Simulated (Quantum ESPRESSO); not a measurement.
# Band extrema and thermoelectric coefficients of MgO, part 3 of 5

How do electrons and holes move in MgO? Find the band edges, their curvature and the transport coefficients against doping.

Quantum ESPRESSO 7.5; DFT PBEsol, scalar-relativistic, plane waves, PseudoDojo stringent norm-conserving pseudopotentials.

So far, gap on the ground-state mesh (eV): step 2 (a first look on a coarse mesh) 2.93; step 3 (relaxation) 3.15. The relaxed cell has a = 2.909, c = 2.657 Å (conventional setting).

## Step 4: Ground state

The self-consistent density of the unstrained cell, on which its band runs build.

The input, scf.in:

```
&control
   calculation = 'scf'
   prefix = 'x'
   outdir = './tmp'
   pseudo_dir = './pseudo'
   tprnfor = .true.
   tstress = .true.
/
&system
   ibrav = 0
   nat = 2
   ntyp = 2
   ecutwfc = 92.0
   occupations = 'fixed'
   nbnd = 10
/
&electrons
   conv_thr = 1.0d-12
   mixing_beta = 0.7
   electron_maxstep = 100
/
ATOMIC_SPECIES
 Mg     24.3050  Mg.upf
 O      15.9990  O.upf
CELL_PARAMETERS angstrom
     2.909391912    0.000000000    0.000000000
    -1.454695956    2.519607305    0.000000000
     0.000000000    0.000000000    2.657496193
ATOMIC_POSITIONS crystal
 Mg     0.000000000   0.000000000   0.000000000
 O      0.333333333   0.666666667   0.500000000
K_POINTS automatic
 9 9 8 0 0 0
```

Command:

```console
$ OMP_NUM_THREADS=1 mpirun -n 4 pw.x -nk 4 -in scf.in > scf.out
```

The program printed:

```text
[banner, memory and clock lines left out]
Program PWSCF v.7.5

     Message from routine setup:
     using ibrav=0 with symmetry is DISCOURAGED, use correct ibrav instead

     G-vector sticks info

     bravais-lattice index     =            0
     lattice parameter (alat)  =       5.4980  a.u.
     unit-cell volume          =     131.4632 (a.u.)^3
     number of atoms/cell      =            2
     number of atomic types    =            2
     number of electrons       =        16.00
     number of Kohn-Sham states=           10
     kinetic-energy cutoff     =      92.0000  Ry
     charge density cutoff     =     368.0000  Ry
     scf convergence threshold =      1.0E-12
     mixing beta               =       0.7000
     number of iterations used =            8  plain     mixing
     Exchange-correlation= PBESOL
                           (   1   4  10   8   0   0   0)

     celldm(1)=   5.497954  celldm(2)=   0.000000  celldm(3)=   0.000000
     celldm(4)=   0.000000  celldm(5)=   0.000000  celldm(6)=   0.000000

     crystal axes: (cart. coord. in units of alat)
               a(1) = (   1.000000   0.000000   0.000000 )
               a(2) = (  -0.500000   0.866025   0.000000 )
               a(3) = (   0.000000   0.000000   0.913420 )

     reciprocal axes: (cart. coord. in units 2 pi/alat)
               b(1) = (  1.000000  0.577350 -0.000000 )
               b(2) = (  0.000000  1.154701  0.000000 )
               b(3) = (  0.000000 -0.000000  1.094787 )

     PseudoPot. # 1 for Mg read from file:
     ./pseudo/Mg.upf
     Pseudo is Norm-conserving, Zval = 10.0
     Using radial grid of 1510 points,  4 beta functions with:
                l(1) =   0
                l(2) =   0
                l(3) =   1
                l(4) =   1

     PseudoPot. # 2 for O  read from file:
     ./pseudo/O.upf
     Pseudo is Norm-conserving + core correction, Zval =  6.0
     Using radial grid of  936 points,  5 beta functions with:
                l(1) =   0
                l(2) =   0
                l(3) =   1
                l(4) =   1
                l(5) =   2

     atomic species   valence    mass     pseudopotential
     Mg               10.00    24.30500     Mg( 1.00)
     O                 6.00    15.99900     O ( 1.00)

     12 Sym. Ops. (no inversion) found

   Cartesian axes

     site n.     atom                  positions (alat units)
         1        Mg     tau(   1) = (   0.0000000   0.0000000   0.0000000  )
         2        O      tau(   2) = (  -0.0000000   0.5773503   0.4567099  )

     number of k points=    60
                       cart. coord. in units 2pi/alat
        k(    1) = (   0.0000000   0.0000000   0.0000000), wk =   0.0030864
        k(    2) = (   0.0000000   0.0000000   0.1368484), wk =   0.0061728
        k(    3) = (   0.0000000   0.0000000   0.2736967), wk =   0.0061728
        k(    4) = (   0.0000000   0.0000000   0.4105451), wk =   0.0061728
        k(    5) = (   0.0000000   0.0000000  -0.5473934), wk =   0.0030864
        k(    6) = (   0.0000000   0.1283001   0.0000000), wk =   0.0185185
        k(    7) = (   0.0000000   0.1283001   0.1368484), wk =   0.0370370
        k(    8) = (   0.0000000   0.1283001   0.2736967), wk =   0.0370370
        k(    9) = (   0.0000000   0.1283001   0.4105451), wk =   0.0370370
        k(   10) = (   0.0000000   0.1283001  -0.5473934), wk =   0.0185185
        k(   11) = (   0.0000000   0.2566001   0.0000000), wk =   0.0185185
        k(   12) = (   0.0000000   0.2566001   0.1368484), wk =   0.0370370
        k(   13) = (   0.0000000   0.2566001   0.2736967), wk =   0.0370370
        k(   14) = (   0.0000000   0.2566001   0.4105451), wk =   0.0370370
        k(   15) = (   0.0000000   0.2566001  -0.5473934), wk =   0.0185185
        k(   16) = (   0.0000000   0.3849002   0.0000000), wk =   0.0185185
[...]
k(   53) = (   0.2222222   0.5132002   0.2736967), wk =   0.0740741
        k(   54) = (   0.2222222   0.5132002   0.4105451), wk =   0.0740741
        k(   55) = (   0.2222222   0.5132002  -0.5473934), wk =   0.0370370
        k(   56) = (   0.3333333   0.5773503   0.0000000), wk =   0.0061728
        k(   57) = (   0.3333333   0.5773503   0.1368484), wk =   0.0123457
        k(   58) = (   0.3333333   0.5773503   0.2736967), wk =   0.0123457
        k(   59) = (   0.3333333   0.5773503   0.4105451), wk =   0.0123457
        k(   60) = (   0.3333333   0.5773503  -0.5473934), wk =   0.0061728

     Dense  grid:    15607 G-vectors     FFT dimensions: (  36,  36,  32)

     Initial potential from superposition of free atoms

     starting charge      15.9992, renormalised to      16.0000
     Starting wfcs are    9 randomized atomic wfcs +    1 random wfcs

     per-process dynamical memory:    17.3 Mb

     Self-consistent Calculation

     iteration #  1     ecut=    92.00 Ry     beta= 0.70
     Davidson diagonalization with overlap
     ethr =  1.00E-02,  avg # of iterations =  4.0

     total energy              =    -151.63152934 Ry
     estimated scf accuracy    <       0.40159464 Ry

     iteration #  2     ecut=    92.00 Ry     beta= 0.70
     Davidson diagonalization with overlap
     ethr =  2.51E-03,  avg # of iterations =  2.0

     total energy              =    -151.73595435 Ry
     estimated scf accuracy    <       0.38394401 Ry

     iteration #  3     ecut=    92.00 Ry     beta= 0.70
     Davidson diagonalization with overlap
     ethr =  2.40E-03,  avg # of iterations =  2.0

     total energy              =    -151.80691322 Ry
     estimated scf accuracy    <       0.00169101 Ry

     iteration #  4     ecut=    92.00 Ry     beta= 0.70
     Davidson diagonalization with overlap
     ethr =  1.06E-05,  avg # of iterations =  2.4

     total energy              =    -151.80713410 Ry
     estimated scf accuracy    <       0.00065076 Ry

     iteration #  5     ecut=    92.00 Ry     beta= 0.70
     Davidson diagonalization with overlap
     ethr =  4.07E-06,  avg # of iterations =  2.0

     total energy              =    -151.80721332 Ry
     estimated scf accuracy    <       0.00001081 Ry

     iteration #  6     ecut=    92.00 Ry     beta= 0.70
     Davidson diagonalization with overlap
     ethr =  6.76E-08,  avg # of iterations =  2.0

     total energy              =    -151.80721711 Ry
     estimated scf accuracy    <       0.00000097 Ry

     iteration #  7     ecut=    92.00 Ry     beta= 0.70
     Davidson diagonalization with overlap
     ethr =  6.09E-09,  avg # of iterations =  1.0

     total energy              =    -151.80721705 Ry
     estimated scf accuracy    <       0.00000022 Ry

     iteration #  8     ecut=    92.00 Ry     beta= 0.70
     Davidson diagonalization with overlap
     ethr =  1.40E-09,  avg # of iterations =  2.0

     total energy              =    -151.80721711 Ry
     estimated scf accuracy    <          9.1E-09 Ry

     iteration #  9     ecut=    92.00 Ry     beta= 0.70
     Davidson diagonalization with overlap
     ethr =  5.70E-11,  avg # of iterations =  2.0

     total energy              =    -151.80721711 Ry
     estimated scf accuracy    <          6.8E-11 Ry

     iteration # 10     ecut=    92.00 Ry     beta= 0.70
     Davidson diagonalization with overlap
     ethr =  4.22E-13,  avg # of iterations =  2.1

     total energy              =    -151.80721711 Ry
     estimated scf accuracy    <          2.6E-11 Ry

     iteration # 11     ecut=    92.00 Ry     beta= 0.70
     Davidson diagonalization with overlap
     ethr =  1.60E-13,  avg # of iterations =  2.0

     End of self-consistent calculation

          k = 0.0000 0.0000 0.0000 (  1977 PWs)   bands (ev):

   -64.8389 -31.7905 -31.7905 -31.7253  -9.3973   7.4592   7.4592   7.6483
    11.2184  19.9774

          k = 0.0000 0.0000 0.1368 (  2013 PWs)   bands (ev):

   -64.8370 -31.7888 -31.7888 -31.7446  -9.2480   6.5305   7.5311   7.5311
    12.0683  20.1191

          k = 0.0000 0.0000 0.2737 (  1977 PWs)   bands (ev):

   -64.8326 -31.7910 -31.7845 -31.7845  -8.8588   4.6394   7.7104   7.7104
    13.5121  19.8332

          k = 0.0000 0.0000 0.4105 (  1948 PWs)   bands (ev):

   -64.8281 -31.8371 -31.7802 -31.7802  -8.4178   3.1250   7.8985   7.8985
    15.0892  18.6032

          k = 0.0000 0.0000-0.5474 (  1948 PWs)   bands (ev):

   -64.8263 -31.8561 -31.7784 -31.7784  -8.2151   2.5434   7.9793   7.9793
    16.4974  17.2161

          k = 0.0000 0.1283 0.0000 (  1997 PWs)   bands (ev):

   -64.8379 -31.8000 -31.7927 -31.7243  -9.2796   6.6500   7.3644   7.6889
    11.9693  20.0079

          k = 0.0000 0.1283 0.1368 (  1979 PWs)   bands (ev):

   -64.8361 -31.7981 -31.7909 -31.7433  -9.1347   6.4048   7.0201   7.4360
    12.6929  20.1191

          k = 0.0000 0.1283 0.2737 (  1960 PWs)   bands (ev):

   -64.8317 -31.7941 -31.7886 -31.7865  -8.7578   4.7411   7.1185   7.6146
    13.9798  19.8202

          k = 0.0000 0.1283 0.4105 (  1958 PWs)   bands (ev):

   -64.8273 -31.8350 -31.7887 -31.7822  -8.3321   3.2770   7.3697   7.8023
    15.3900  18.5812

          k = 0.0000 0.1283-0.5474 (  1950 PWs)   bands (ev):

   -64.8254 -31.8538 -31.7868 -31.7804  -8.1370   2.7108   7.4821   7.8829
    16.8213  17.0892

          k = 0.0000 0.2566 0.0000 (  1975 PWs)   bands (ev):

   -64.8355 -31.8240 -31.7981 -31.7215  -8.9654   5.1895   7.1354   7.7943
    13.2655  19.4400

          k = 0.0000 0.2566 0.1368 (  1965 PWs)   bands (ev):

   -64.8337 -31.8217 -31.7962 -31.7401  -8.8328   5.2819   6.9601   7.2060
    13.8040  19.5498

          k = 0.0000 0.2566 0.2737 (  1960 PWs)   bands (ev):

   -64.8294 -31.8163 -31.7917 -31.7847  -8.4892   4.9320   5.9877   7.3825
    14.7288  19.5406

          k = 0.0000 0.2566 0.4105 (  1958 PWs)   bands (ev):

   -64.8250 -31.8297 -31.8102 -31.7872  -8.1045   3.6857   6.2320   7.5685
    15.4969  18.8618

          k = 0.0000 0.2566-0.5474 (  1962 PWs)   bands (ev):

   -64.8232 -31.8479 -31.8081 -31.7853  -7.9298   3.1640   6.3934   7.6486
    15.8384  18.3756

          k = 0.0000 0.3849 0.0000 (  1964 PWs)   bands (ev):

   -64.8328 -31.8512 -31.8043 -31.7184  -8.5744   3.8891   6.8917   7.9191
    14.2752  18.7398

          k = 0.0000 0.3849 0.1368 (  1960 PWs)   bands (ev):

[...]
k = 0.0000 0.3849 0.2737 (  1954 PWs)   bands (ev):

[...]
k = 0.0000 0.3849 0.4105 (  1953 PWs)   bands (ev):

[...]
k = 0.0000 0.3849-0.5474 (  1964 PWs)   bands (ev):

[...]
k = 0.0000 0.5132-0.5474 (  1960 PWs)   bands (ev):

[...]
k = 0.1111 0.1925-0.5474 (  1964 PWs)   bands (ev):

[...]
k = 0.1111 0.3208-0.5474 (  1960 PWs)   bands (ev):

[...]
k = 0.1111 0.4491-0.5474 (  1956 PWs)   bands (ev):

[...]
k = 0.1111 0.5774-0.5474 (  1952 PWs)   bands (ev):

[...]
k = 0.2222 0.3849-0.5474 (  1962 PWs)   bands (ev):

[...]
k = 0.2222 0.5132 0.0000 (  1951 PWs)   bands (ev):

[...]
k = 0.2222 0.5132 0.1368 (  1961 PWs)   bands (ev):

[...]
k = 0.2222 0.5132 0.2737 (  1960 PWs)   bands (ev):

   -64.8242 -31.8489 -31.8199 -31.7754  -7.8246   4.2550   5.7234   6.0197
    15.5383  19.3620

          k = 0.2222 0.5132 0.4105 (  1955 PWs)   bands (ev):

   -64.8200 -31.8419 -31.8175 -31.8143  -7.5431   4.7179   4.8766   6.0922
    14.7057  19.5372

          k = 0.2222 0.5132-0.5474 (  1956 PWs)   bands (ev):

   -64.8182 -31.8389 -31.8349 -31.8120  -7.4176   4.3395   5.0443   6.2477
    14.2759  19.5593

          k = 0.3333 0.5774 0.0000 (  1968 PWs)   bands (ev):

   -64.8298 -31.8502 -31.8421 -31.7149  -8.1069   4.2588   4.2707   8.0660
    16.5778  19.6269

          k = 0.3333 0.5774 0.1368 (  1956 PWs)   bands (ev):

   -64.8281 -31.8473 -31.8397 -31.7324  -8.0100   4.4094   4.4304   7.4197
    16.3589  19.6653

          k = 0.3333 0.5774 0.2737 (  1956 PWs)   bands (ev):

   -64.8238 -31.8403 -31.8339 -31.7745  -7.7619   4.8087   4.8406   6.0721
    15.6783  19.6250

          k = 0.3333 0.5774 0.4105 (  1965 PWs)   bands (ev):

   -64.8195 -31.8333 -31.8281 -31.8164  -7.4897   4.9022   5.2756   5.2940
    14.7891  19.1634

          k = 0.3333 0.5774-0.5474 (  1974 PWs)   bands (ev):

   -64.8177 -31.8337 -31.8304 -31.8257  -7.3684   4.4494   5.4964   5.4976
    14.3638  18.8003

     highest occupied, lowest unoccupied level (ev):     8.0660   11.2184

!    total energy              =    -151.80721711 Ry
     estimated scf accuracy    <          2.6E-13 Ry

     The total energy is the sum of the following terms:
     one-electron contribution =     -77.35541793 Ry
     hartree contribution      =      42.55455133 Ry
     xc contribution           =     -24.06194863 Ry
     ewald contribution        =     -92.94440188 Ry

     convergence has been achieved in  11 iterations

     Forces acting on atoms (cartesian axes, Ry/au):

     atom    1 type  1   force =     0.00000000    0.00000000    0.00000000
     atom    2 type  2   force =     0.00000000    0.00000000    0.00000000

     Total force =     0.000000     Total SCF correction =     0.000000

     Computing stress (Cartesian axis) and pressure

          total   stress  (Ry/bohr**3)                   (kbar)     P=       -0.04
  -0.00000030   0.00000000  -0.00000000           -0.04        0.00       -0.00
  -0.00000000  -0.00000030   0.00000000           -0.00       -0.04        0.00
   0.00000000   0.00000000  -0.00000023            0.00        0.00       -0.03

     XML data file, charge density, pseudopotentials, collected wavefunctions
```

Wall time 5.7 s (4 MPI ranks of Arm Neoverse V1, shared host); peak memory 0.08 GiB; 22 s of CPU time.

Numbers from this step:

| Item | Value |
| --- | --- |
| pressure | -0.003667 GPa |

At this level the gap is 3.15 eV on the k-mesh of the self-consistent run, which can miss the band edges.

(Continued in part 4 of 5.)

[Launcher and loader lines and one remark on files are left out of these logs.]

[Logs are printed without paths, hosts, clocks, repeated set-up lines and the standing remarks that a program may print on its own settings, such as how far it seeks lower states.]

[Hosts, paths, dates, database ids (printed as entryN), source tags and the programs' standing remarks are cut or masked in the printed files.]
